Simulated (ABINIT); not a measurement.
# PbI2 (P-3m1): G0W0 with ABINIT, start to end, part 3 of 3

How does a plane-wave GW calculation on PbI2 (P-3m1) run from the first input to the gap?

ABINIT 10.8.3; PBE and many-body steps on it, plane waves. Known limits of the many-body steps: not at the basis limit; no spin-orbit coupling; coarse k mesh.

So far. Step 3 (Bands along the symmetry lines): The gap is 2.233 eV, as in the run before at this level. Step 4 (Empty states on the mesh, 3×3×2 mesh, 129 bands): On this mesh the gap is 2.233 eV.

### 5. Screening, 3×3×2 mesh, 119 bands, screening to 106.1 eV

The RPA dielectric matrix is built and inverted for each q.

This step: RPA screening on PBE, plane waves, norm-conserving pseudopotentials.

File run.abi:

```
acell 3*1.0 Angstrom
rprim 
  4.554999999978 0.000000000005 0.000000000000
  -2.277499999993 3.944745714217 0.000000000000
  0.000000000000 0.000000000000 6.977000000000
ntypat 2
znucl 82 53
natom 3
typat 1 2 2
xred 
  0.000000000000 0.000000000000 0.000000000000
  0.333333333333 0.666666666667 0.265000000000
  0.666666666667 0.333333333333 0.735000000000
pp_dirpath "pseudos"
pseudos "Pb.upf, I.upf"
ecut 34
ngkpt 3 3 2
nshiftk 1
shiftk 0 0 0
kptopt 1
chksymbreak 0
istwfk *1
occopt 1
irdwfk 1
optdriver 3
nband 119
ecuteps 3.9
inclvkb 2
awtr 1
symchi 1
indata_prefix "in"
outdata_prefix "out"
tmpdata_prefix "tmp"
```

Started as:

```sh
OMP_NUM_THREADS=1 mpirun -n 8 abinit run.abi > log
```

Numbers of over 12 decimals in the logs are rounded to 6 here.

Output:

```text
.Version 10.8.3 of ABINIT. v10.8.2 released Aug 2026.

 Symmetries : space group P-3 m 1 (#164); Bravais hP (primitive hexag.)
[... echo of the input left out ...]
== DATASET  1 ==================================================================
-   mpi_nproc: 8, omp_nthreads: 1 (-1 if OMP is not activated)

--- !DatasetInfo
iteration_state: {dtset: 1, }
dimensions: {natom: 3, nkpt: 6, mband: 119, nsppol: 1, nspinor: 1, nspden: 1, mpw: 8051, }
cutoff_energies: {ecut:  34.0, pawecutdg:  -1.0, }
electrons: {nelect:   7.20000000E+01, charge:   0.00000000E+00, occopt:   1.00000000E+00, tsmear:   1.00000000E-02, }

 SCREENING: Calculation of the susceptibility and dielectric matrices

 Based on a program developped by R.W. Godby, V. Olevano, G. Onida, and L. Reining.
 Incorporated in ABINIT by V. Olevano, G.-M. Rignanese, and M. Torrent.
.Using double precision arithmetic ; gwpc =  8

[... cell and pseudopotentials left out ...]
--------------------------------------------------------------------------------

 ==== K-mesh for the wavefunctions ====
 Number of points in the irreducible wedge :     6
[... list of points left out ...]
 Together with 12 symmetry operations and time-reversal symmetry
 yields    18 points in the full Brillouin Zone.

 ==== Q-mesh for the screening function ====
 Number of points in the irreducible wedge :     6
[... list of points left out ...]
 Together with 12 symmetry operations and time-reversal symmetry
 yields    18 points in the full Brillouin Zone.

 setmesh: FFT mesh size selected  =    25x   25x   45
          total number of points  =        28125

 vcoul_init : cutoff-mode = AUXILIARY_FUNCTION
 q-points for optical limit:   1
     1)      0.000010    0.000020    0.000030

- screening: taking advantage of time-reversal symmetry
- Maximum band index for partially occupied states nbvw = 36
- Remaining bands to be divided among processors   nbcw = 83
- Number of bands treated by each node ~10

 Number of electrons calculated from density =   72.0000; Expected =   72.0000
 average of density, n =  0.085106
 r_s =    1.4103
 omega_plasma =   28.1407 [eV]

 calculating chi0 at frequencies [eV] :
  1    0.000000E+00    0.000000E+00
  2    0.000000E+00    2.814074E+01

--------------------------------------------------------------------------------
  q-point number  1        q = ( 0.000000, 0.000000, 0.000000) [r.l.u.]
--------------------------------------------------------------------------------
[... chi0 elements left out ...]
 For q-point:  0.000010 0.000020 0.000030
  dielectric constant =   6.0767
  dielectric constant without local fields =   7.5288

  Average fulfillment of the sum rule on Im[epsilon] for q-point    1 :     48.89  [%]
[... wings left out ...]
  q-point number  2        q = ( 0.333333, 0.000000, 0.000000) [r.l.u.]
--------------------------------------------------------------------------------
[... chi0 elements left out ...]
  Average fulfillment of the sum rule on Im[epsilon] for q-point    2 :     54.33  [%]

 [... 4 further q-points ...]
```

It took 32 s on 8 MPI ranks of Arm Neoverse V2, shared host; peak memory 2.1 GiB; 4.2 min of CPU time.

This step gave:

- ε∞ with local fields, on this mesh, along the program's q direction: 6.077
- the same without local fields: 7.529
- plasma frequency: 28.14 eV
- plane waves in the screening matrix: 299

Local fields lower ε∞ by 19 %. On a Γ-centred mesh this coarse the value itself is usually too large, while a short band sum pulls it down.

### 6. Self-energy, 3×3×2 mesh, 119 bands, screening to 106.1 eV

The self-energy is evaluated for the states that the input lists, and the levels follow from it, in one-shot runs by the linearised quasiparticle equation.

This step: G0W0 on PBE, plane waves, norm-conserving pseudopotentials.

Changes to run.abi since step 5:

```diff
@@ -24,8 +24,17 @@
 irdwfk 1
-optdriver 3
+optdriver 4
 nband 119
+gwcalctyp 0
+ecutsigx 34
+symsigma 1
+nkptgw 2
+kptgw 
+  0.0000000000 0.0000000000 0.5000000000
+  0.0000000000 0.0000000000 0.0000000000
+bdgw 
+  34 39
+  34 39
 ecuteps 3.9
-inclvkb 2
-awtr 1
-symchi 1
+irdscr 1
+ppmodel 1
 indata_prefix "in"
```

Output:

```text
.Version 10.8.3 of ABINIT. v10.8.2 released Aug 2026.

 Symmetries : space group P-3 m 1 (#164); Bravais hP (primitive hexag.)
[... echo of the input left out ...]
== DATASET  1 ==================================================================
-   mpi_nproc: 8, omp_nthreads: 1 (-1 if OMP is not activated)

--- !DatasetInfo
iteration_state: {dtset: 1, }
dimensions: {natom: 3, nkpt: 6, mband: 119, nsppol: 1, nspinor: 1, nspden: 1, mpw: 8051, }
cutoff_energies: {ecut:  34.0, pawecutdg:  -1.0, }
electrons: {nelect:   7.20000000E+01, charge:   0.00000000E+00, occopt:   1.00000000E+00, tsmear:   1.00000000E-02, }

 SIGMA: Calculation of the GW corrections

 Based on a program developped by R.W. Godby, V. Olevano, G. Onida, and L. Reining.
 Incorporated in ABINIT by V. Olevano, G.-M. Rignanese, and M. Torrent.
.Using double precision arithmetic ; gwpc =  8

[... cell and pseudopotentials left out ...]
--------------------------------------------------------------------------------

 ==== K-mesh for the wavefunctions ====
 Number of points in the irreducible wedge :     6
[... list of points left out ...]
 Together with 12 symmetry operations and time-reversal symmetry
 yields    18 points in the full Brillouin Zone.

 ==== Q-mesh for screening function ====
 Number of points in the irreducible wedge :     6
[... list of points left out ...]
 Together with 12 symmetry operations and time-reversal symmetry
 yields    18 points in the full Brillouin Zone.

 vcoul_init : cutoff-mode = AUXILIARY_FUNCTION
 q-points for optical limit:   1
     1)      0.000010    0.000020    0.000030
 setmesh: FFT mesh size selected  =    40x   40x   72
          total number of points  =       115200

 Number of electrons calculated from density =   72.0000; Expected =   72.0000
 average of density, n =  0.085106
 r_s =    1.4103
 omega_plasma =   28.1407 [eV]

 === KS Band Gaps ===
  >>>> For spin  1
   Minimum direct gap =   2.2328 [eV], located at k-point      :   0.0000  0.0000  0.5000
   Fundamental gap    =   2.2328 [eV], Top of valence bands at :   0.0000  0.0000  0.5000
                                       Bottom of conduction at :   0.0000  0.0000  0.5000
 SIGMA fundamental parameters:
 PLASMON POLE MODEL  1
 number of plane-waves for SigmaX                 8051
 number of plane-waves for SigmaC and W            299
 number of plane-waves for wavefunctions          8051
 number of bands                                   119
 number of independent spin polarizations            1
 number of spinorial components                      1
 number of k-points in IBZ                           6
 number of q-points in IBZ                           6
 number of symmetry operations                      12
 number of k-points in BZ                           18
 number of q-points in BZ                           18
 number of frequencies for dSigma/dE                 9
 frequency step for dSigma/dE [eV]                0.25
 number of omega for Sigma on real axis              0
 max omega for Sigma on real axis  [eV]           0.00
 zcut for avoiding poles [eV]                     0.10

 EPSILON^-1 parameters (SCR file):
 dimension of the eps^-1 matrix on file            299
 dimension of the eps^-1 matrix used               299
 number of plane-waves for wavefunctions          8051
 number of bands                                   119
 number of q-points in IBZ                           6
 number of frequencies                               2
 number of real frequencies                          1
 number of imag frequencies                          1

 matrix elements of self-energy operator (all in [eV])

 Perturbative Calculation

--- !SelfEnergy_ee
iteration_state: {dtset: 1, }
kpoint     : [   0.000,    0.000,    0.500, ]
spin       : 1
KS_gap     :    2.233
QP_gap     :    2.988
Delta_QP_KS:    0.755
data: !SigmaeeData |
     Band     E0 <VxcDFT>   SigX SigC(E0)      Z dSigC/dE  Sig(E)    E-E0       E
       34   3.210 -13.620 -16.287   2.193   0.798  -0.253 -13.999  -0.378   2.832
       35   3.210 -13.620 -16.287   2.193   0.798  -0.253 -13.999  -0.378   2.832
       36   3.967 -13.940 -15.801   1.633   0.805  -0.242 -14.123  -0.184   3.784
       37   6.200  -9.975  -6.274  -3.009   0.827  -0.210  -9.403   0.572   6.772
       38   7.162 -10.947  -7.105  -2.925   0.821  -0.219 -10.195   0.752   7.914
       39   7.162 -10.947  -7.105  -2.925   0.821  -0.219 -10.195   0.752   7.914

--- !SelfEnergy_ee
iteration_state: {dtset: 1, }
kpoint     : [   0.000,    0.000,    0.000, ]
spin       : 1
KS_gap     :    3.191
QP_gap     :    4.107
Delta_QP_KS:    0.915
data: !SigmaeeData |
     Band     E0 <VxcDFT>   SigX SigC(E0)      Z dSigC/dE  Sig(E)    E-E0       E
       34   3.034 -13.447 -16.195   2.235   0.797  -0.255 -13.856  -0.409   2.625
       35   3.034 -13.447 -16.195   2.235   0.797  -0.255 -13.856  -0.409   2.625
       36   3.254 -13.538 -16.049   2.115   0.797  -0.255 -13.854  -0.316   2.939
       37   6.446 -10.164  -6.464  -2.972   0.824  -0.214  -9.564   0.600   7.046
       38   7.345 -11.219  -7.298  -2.957   0.819  -0.221 -10.430   0.789   8.134
       39   7.345 -11.219  -7.298  -2.957   0.819  -0.221 -10.430   0.789   8.134

== END DATASET(S) ==============================================================
================================================================================

 -outvars: echo values of variables after computation  --------
           etotal      0.0000000000E+00
            nband         119
             nkpt           6
          spgroup         164
 [... the other variables as echoed above ...]

 Calculation completed.
```

Wall time 8.1 s (8 MPI ranks); peak memory 1.7 GiB.

Numbers from this step:

```yaml
g0w0_gap_on_the_points_computed: 2.988 eV
starting_gap_on_the_mesh: 2.233 eV
k_of_the_valence_top: 0, 0, 0.5
k_of_the_conduction_bottom: 0, 0, 0.5
z_at_the_valence_top: 0.805
z_at_the_conduction_bottom: 0.827
least_direct_g0w0_gap_on_the_computed_points: 2.988 eV
```

The gap on the mesh goes from 2.23 eV to 2.99 eV, a correction of +0.76 eV.

Limits: finite bands, cutoff and mesh; no spin-orbit coupling; coarse k mesh. v1 is the top filled band, c1 the lowest empty one. The levels before and after the correction (eV, zero at the valence-band top of each column):

```
           conduction bottom  valence top
Kohn-Sham               2.23         0.00
     G0W0               2.99         0.00
```

```
                     level  energy (eV)
Kohn-Sham  (0 0 0.5) v3-v2       -0.757
Kohn-Sham     (0 0 0.5) v1        0.000
Kohn-Sham     (0 0 0.5) c1        2.233
Kohn-Sham  (0 0 0.5) c2-c3        3.194
     G0W0  (0 0 0.5) v3-v2       -0.952
     G0W0     (0 0 0.5) v1        0.000
     G0W0     (0 0 0.5) c1        2.988
     G0W0  (0 0 0.5) c2-c3        4.130
```

### 7. Where the time went

Times are wall times on 8 MPI ranks of Arm Neoverse V2, shared host, good to a factor of about two.

```
                          step   time  share  memory (GiB)
                  ground state   55 s   27 %          0.99
bands along the symmetry lines   67 s   33 %          0.99
      empty states on the mesh   42 s   21 %          0.74
                     screening   32 s   16 %           2.1
                   self-energy  8.1 s    4 %           1.7
```

### 8. Results

```
PBE gap              : 2.23 eV, direct
G0W0 gap on the mesh : 2.99 eV
GW settings          : 3×3×2 mesh, 119 bands, screening to 106.1 eV, Godby-Needs plasmon pole
known limits         : not at the basis limit; no spin-orbit coupling; coarse k mesh
```

G0W0 moves the gap on the mesh from 2.23 eV to 2.99 eV (+0.76 eV), with Z of 0.81 and 0.83 at the edges. Local fields lower the RPA ε∞ on this mesh from 7.53 to 6.08; a Γ-centred mesh this coarse tends to raise both, most where the direct gap is narrow, while a short band sum lowers them. Only 2 of the mesh's irreducible points were corrected, so a valley elsewhere could overtake. Bands and cutoff are finite, so the gap is not at the basis limit. The miss can reach some tenths of an eV and take either sign; the mesh is an error of its own. In the G0W0 run levels were corrected at 2 k points alone, so a gap called «on the mesh» is the least over those, and an edge elsewhere would be missed. The 3×3×2 mesh is coarse for this cell, which bears on the long-range parts of exchange and screening. Where an edge is built on 6p states of lead, bismuth or thallium, scalar-relativistic gaps usually stand too wide, by a few tenths to over one eV. The many-body steps are scalar-relativistic: spin-orbit coupling is not in them.

[Paths, hosts, dates, memory and timing lines, banners, echoed tables and standing remarks are left out of the program output.]

[Logs are printed without paths, hosts, clocks, repeated set-up lines and the standing remarks that a program may print on its own settings, such as how far it seeks lower states.]

[Runs of the session that timed out or met a known fault of the program may be left out.]

[Hosts, paths, dates, database ids (printed as entryN), source tags and the programs' standing remarks are cut or masked in the printed files.]

[G0W0 gaps are taken among the corrected bands and points alone; a level outside them can change the order at an edge.]

[Where the unnamed code stands beside ABINIT at settings called matched, ABINIT's density can come from a denser mesh and the files from another edition; pairs whose starting gaps differed by over 0.03 eV were left out, so agreement reads better than it is.]
